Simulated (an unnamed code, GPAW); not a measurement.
# Polarisability and absorbance of two-dimensional TiSeS (model structure)

Aim: how much light one layer of TiSeS (model structure) absorbs, and at which energies. The cell was made here by substitution or stacking, whether or not such a phase is known. The cell is first relaxed with the unnamed code.

Method: DFT, PBE, plane-wave PAW (GPAW data sets), scalar-relativistic, RPA, optical limit, in GPAW 26.7.0.

Most raw output is cut from this account.

### Step 1. The structure

The cell holds 3 atoms: 1 Se, 1 Ti and 1 S. Cell: a = 3.551 Å, b = 3.551 Å, c = 29.611 Å, α = 90.0°, β = 90.0°, γ = 120.0°. The S of the upper face replaced by Se in a single layer of TiS2. Vacuum lies along c. The height across the vacuum is the one that the program set for its solve, not the one typed.

### Step 2. Relaxation

Spectra hang on bond lengths, so the cell is first brought to its minimum.

This step: DFT, PBE, plane-wave PAW, default files, scalar-relativistic, relaxation (unnamed code).

The input, input.yaml:

```yaml
crystal:
  lattice:
    - [3.5507349665, 2.9e-09, 0.0]
    - [-1.7753674857, 3.0750266816, 0.0]
    - [0.0, 0.0, 18.80316428]
  atoms:
    - { symbol: Se, position: [0.6666666667, 0.3333333333, 0.57725939] }
    - { symbol: Ti, position: [0.0, 0.0, 0.50009571] }
    - { symbol: S, position: [0.3333333333, 0.6666666667, 0.42274061] }
  periodic: [true, true, false]
kpoints:
  mp_grid: { grid: [7, 7, 1] }
scf:
  occupations: { method: fermi_dirac, width: 0.05 }
hamiltonian:
  xc: pbe
output:
  forces: true
  stress: true
  write_density: true
  write_potential: true
  elf: true
  volumetric_format: npy
relax:
  f_tol: 0.02
  max_steps: 50
  cell: {}
```

Run with:

```console
$ dft run input.yaml --threads 1 --pin off --max-ram 4096MiB --backend cpu --events-out ev --progress --plain --runs-dir out
```

Run time: 35 s. Hardware: 1 thread of Arm Neoverse V1, shared host; peak memory 0.46 GiB.

With the open boundary the program solves in a cell lengthened to 29.6 Å along the normal; volumes below are of that cell.

Step by step:

| step | energy less that of the first step (eV) | largest force component (eV/Å) | volume (Å³) |
| --- | --- | --- | --- |
| 1 | 0.0000 | 1.7816 | 323.31 |
| 2 | -0.1607 | 0.3001 | 312.36 |
| 3 | -0.1638 | 0.2812 | 308.89 |
| 4 | -0.1681 | 0.0238 | 308.78 |
| 5 | -0.1682 | 0.0046 | 308.59 |
| 6* | -0.1680 | 0.0047 | 308.59 |

Relaxation steps marked * repeat the geometry before them on a plane-wave basis chosen anew for their cell, so energy and pressure can jump there.

Forces are held to the 6 operations that the run works with; a distortion that breaks them can't arise in this run.

| cell as run | before | after | change |
| --- | --- | --- | --- |
| a (Å) | 3.551 | 3.469 | -2.3 % |
| b (Å) | 3.551 | 3.469 | -2.3 % |

The atoms that moved most (Å, along periodic axes as changes of fractional coordinates times the final cell, across vacuum about the mean position):

| atom | dx | dy | dz | length |
| --- | --- | --- | --- | --- |
| Ti2 | 0.000 | 0.000 | -0.097 | 0.097 |
| Se1 | 0.000 | 0.000 | 0.083 | 0.083 |
| S3 | 0.000 | 0.000 | 0.014 | 0.014 |

The relaxed structure:

```xyz
3
Lattice="3.4690 0.0000 0.0000 -1.7345 3.0042 0.0000 0.0000 0.0000 29.6109" Properties=species:S:1:pos:R:3
Se    1.7345    1.0014   10.9374
Ti    0.0000    0.0000    9.3060
S     0.0000    2.0028    7.9632
```

The relaxation ends with a largest force component of 0.0047 eV/Å.

### Step 3. Ground state

The self-consistent density comes first; it also tells whether there is a gap, which decides the occupations and the need for a Drude term.

This step: DFT, PBE, plane-wave PAW (GPAW data sets), scalar-relativistic, ground state (GPAW 26.7.0).

The cell differs from the one that the last finished run ended in (c 29.611 → 18.803 Å).

The input, gs.py:

```python
from ase import Atoms
from ase.dft.bandgap import bandgap
from gpaw import GPAW, PW, FermiDirac

atoms = Atoms(['Se', 'Ti', 'S'],
              cell=[[3.468972332998, 0.000000002786, 0.000000000000],
                    [-1.734486168912, 3.004218164009, 0.000000000000],
                    [0.000000000000, 0.000000000000, 18.803164280000]],
              scaled_positions=[[0.666666666667, 0.333333333333, 0.579086738700],
                                [0.000000000000, 1.000000000000, 0.492326811700],
                                [0.333333333333, 0.666666666667, 0.420913261300]],
              pbc=[True, True, False])
atoms.calc = GPAW(mode=PW(450), xc='PBE', kpts={'size': (7, 7, 1), 'gamma': True},
                  occupations=FermiDirac(0.05), maxiter=150, txt='gs.txt')
print('energy (eV)', atoms.get_potential_energy())
print('Fermi level (eV)', atoms.calc.get_fermi_level())
print('valence electrons', atoms.calc.get_number_of_electrons())
print('gap (eV)', bandgap(atoms.calc, output=None)[0])
print('direct gap (eV)', bandgap(atoms.calc, direct=True, output=None)[0])
atoms.calc.write('gs.gpw')
```

Run with:

```console
$ OMP_NUM_THREADS=1 python gs.py
```

Read-outs, printed or worked out from the files:

```
energy       : -17.86 eV
Fermi energy : -1.807 eV
electrons    : 24
```

There are states at the Fermi level within the smearing, so the occupations stay smeared and the carriers get a Drude term.

### Step 4. Bands for the response

The response needs many more empty bands than the density does.

This step: DFT, PBE, plane-wave PAW (GPAW data sets), scalar-relativistic, bands at fixed density (GPAW 26.7.0).

The input, nscf.py:

```python
from ase.dft.bandgap import bandgap
from gpaw import GPAW, FermiDirac

calc = GPAW('gs.gpw').fixed_density(kpts={'size': (24, 24, 1), 'gamma': True}, nbands=53, convergence={'bands': 47},
                                    occupations=FermiDirac(0.05), txt='nscf.txt')
print('gap (eV)', bandgap(calc, output=None)[0])
print('direct gap (eV)', bandgap(calc, direct=True, output=None)[0])
print('top band over the Fermi level (eV)', min(calc.get_eigenvalues(kpt=k)[46] for k in range(len(calc.get_ibz_k_points()))) - calc.get_fermi_level())
calc.write('full.gpw', mode='all')
```

Run with:

```console
$ OMP_NUM_THREADS=1 python nscf.py
```

### Step 5. Dielectric function, RPA

Transitions between filled and empty bands, summed over the zone, give the optical response, so mesh, band count and broadening shape it.

The induced potential is part of this response.

This step: DFT, PBE, plane-wave PAW (GPAW data sets), scalar-relativistic, RPA, optical limit (GPAW 26.7.0).

The input, df.py:

```python
from gpaw.response.df import DielectricFunction

df = DielectricFunction('full.gpw', frequencies={'type': 'nonlinear', 'domega0': 0.03, 'omega2': 8},
                        ecut=50,
                        eta=0.1,
                        nbands=47,
                        truncation='2D',
                        rate=0.05,
                        txt='df.txt')
for direction in ['x', 'z']:
    df.get_polarizability(xc='RPA', direction=direction, filename=f'df_{direction}.csv')
```

Run with:

```console
$ OMP_NUM_THREADS=1 python df.py
```

Read-outs, printed or worked out from the files:

| Item | Value |
| --- | --- |
| strongest absorbance peak | 3.903 eV |
| peak absorbance | 12.15 % |

The absorbance of the free sheet, E ∥ x has structure finer than the step of the table below, so its rows give means over 0.5 eV, whole bins alone (the curve runs from 0.305 to 17.2 eV). Peaks (eV: height): 1.42: 11.8, 3.89: 12.1, 5.51: 9.14, 7.67: 7.35, 10.17: 10.9, 16.96: 5.21.

Table of absorbance of the free sheet, E ∥ x by photon energy; means over each step:

photon energy (eV), absorbance of the free sheet, E ∥ x (%) and a bar from the least value:
```
      1.0        6.3 ##########
      1.5        8.6 ###################
      2.0        4.2 ##
      2.5        5.1 ######
      3.0        5.7 ########
      3.5        8.0 #################
      4.0       11.2 ##############################
      4.5       11.3 ##############################
      5.0        9.5 #######################
      5.5        8.1 ##################
      6.0        5.8 ########
      6.5        4.2 ##
      7.0        3.7 
      7.5        5.9 #########
      8.0        6.1 ##########
      8.5        7.1 #############
      9.0        9.0 #####################
      9.5        8.8 ####################
     10.0        9.7 ########################
     10.5        9.4 #######################
     11.0        7.7 ################
     11.5        6.6 ############
     12.0        6.4 ###########
     12.5        6.9 #############
     13.0        6.1 #########
     13.5        6.0 #########
     14.0        6.5 ###########
     14.5        5.8 ########
     15.0        5.4 #######
     15.5        4.5 ###
     16.0        3.8 #
     16.5        4.4 ###
```

The Im polarisability per area has structure finer than the step of the table below, so its rows give means over 0.5 eV, whole bins alone (the curve runs from 0.305 to 17.2 eV). Peaks (eV: height): E ∥ x 1.25: 15.9, 3.89: 5.60; E ∥ z 8.09: 0.139, 12.26: 0.250.

Table of Im polarisability per area by photon energy; means over each step:

| photon energy (eV) | E ∥ x (Å) | E ∥ z (Å) |
| --- | --- | --- |
| 1.0 | 10.3 | 5.5e-4 |
| 1.5 | 10.4 | 0.00121 |
| 2.0 | 3.49 | 0.00220 |
| 2.5 | 3.36 | 0.00662 |
| 3.0 | 3.17 | 0.00660 |
| 3.5 | 3.91 | 0.00617 |
| 4.0 | 4.99 | 0.00918 |
| 4.5 | 4.46 | 0.00970 |
| 5.0 | 3.34 | 0.0108 |
| 5.5 | 2.54 | 0.0121 |
| 6.0 | 1.62 | 0.0224 |
| 6.5 | 1.06 | 0.0647 |
| 7.0 | 0.856 | 0.0574 |
| 7.5 | 1.32 | 0.0863 |
| 8.0 | 1.28 | 0.112 |
| 8.5 | 1.41 | 0.0962 |
| 9.0 | 1.73 | 0.0722 |
| 9.5 | 1.61 | 0.0695 |
| 10.0 | 1.69 | 0.112 |
| 10.5 | 1.57 | 0.140 |
| 11.0 | 1.19 | 0.151 |
| 11.5 | 0.973 | 0.190 |
| 12.0 | 0.892 | 0.224 |
| 12.5 | 0.934 | 0.214 |
| 13.0 | 0.783 | 0.197 |
| 13.5 | 0.747 | 0.185 |
| 14.0 | 0.784 | 0.175 |
| 14.5 | 0.664 | 0.178 |
| 15.0 | 0.602 | 0.227 |
| 15.5 | 0.478 | 0.284 |
| 16.0 | 0.393 | 0.308 |
| 16.5 | 0.436 | 0.393 |

Re polarisability per area against photon energy:

| photon energy (eV) | E ∥ x (Å) | E ∥ z (Å) |
| --- | --- | --- |
| 1 | 8.17 | 0.368 |
| 2 | -0.984 | 0.374 |
| 3 | 1.31 | 0.377 |
| 4 | 0.274 | 0.390 |
| 5 | -1.75 | 0.407 |
| 6 | -1.39 | 0.445 |
| 7 | -0.213 | 0.443 |
| 8 | -0.168 | 0.463 |
| 9 | 0.0201 | 0.426 |
| 10 | -0.209 | 0.501 |
| 11 | -0.875 | 0.505 |
| 12 | -0.604 | 0.485 |
| 13 | -0.640 | 0.439 |
| 14 | -0.595 | 0.475 |
| 15 | -0.650 | 0.588 |
| 16 | -0.539 | 0.611 |
| 17 | -0.492 | 0.597 |

### Step 6. Summary of results

- strongest absorbance peak: 3.90 eV
- peak absorbance: 12.2 %

What this shows: At this level (PBE, RPA) the TiSeS sheet is metallic or nearly so and absorbs 3.9 % of green light at normal incidence. In the base run the highest peak of the absorbance, the carriers’ rise at the lowest energies apart, is 12.2 % of normally incident light, at 3.90 eV (E ∥ x, up to 17 eV). The carriers' damping of 0.05 eV is typed, not computed; it shapes the response at the lowest energies. The run has no spin polarisation; magnetic order or correlation, untested here, could change the spectrum. The sum runs over mesh points, so small or evenly spaced maxima can still be ripples of the mesh. The curves end at 17 eV, about where the summed bands run out. GPAW gives the polarisability directly, with the Coulomb interaction cut off across the sheet. In this version of GPAW the matrix elements of the optical limit are incomplete, which can lower ε − 1 by up to a tenth where first-row anions or d states rule, and shift it by more in d metals. GPAW's carrier term has the form −ωp²/(ω + i·rate)², which damps like twice the rate and fails at low energy, so the curves leave the lowest energies out.

[Machine, clock and banner lines and Python warnings are left out of the logs.]

[Logs are printed without paths, hosts, clocks, repeated set-up lines and the standing remarks that a program may print on its own settings, such as how far it seeks lower states.]

[Hosts, paths, dates, database ids (printed as entryN), source tags and the programs' standing remarks are cut or masked in the printed files.]
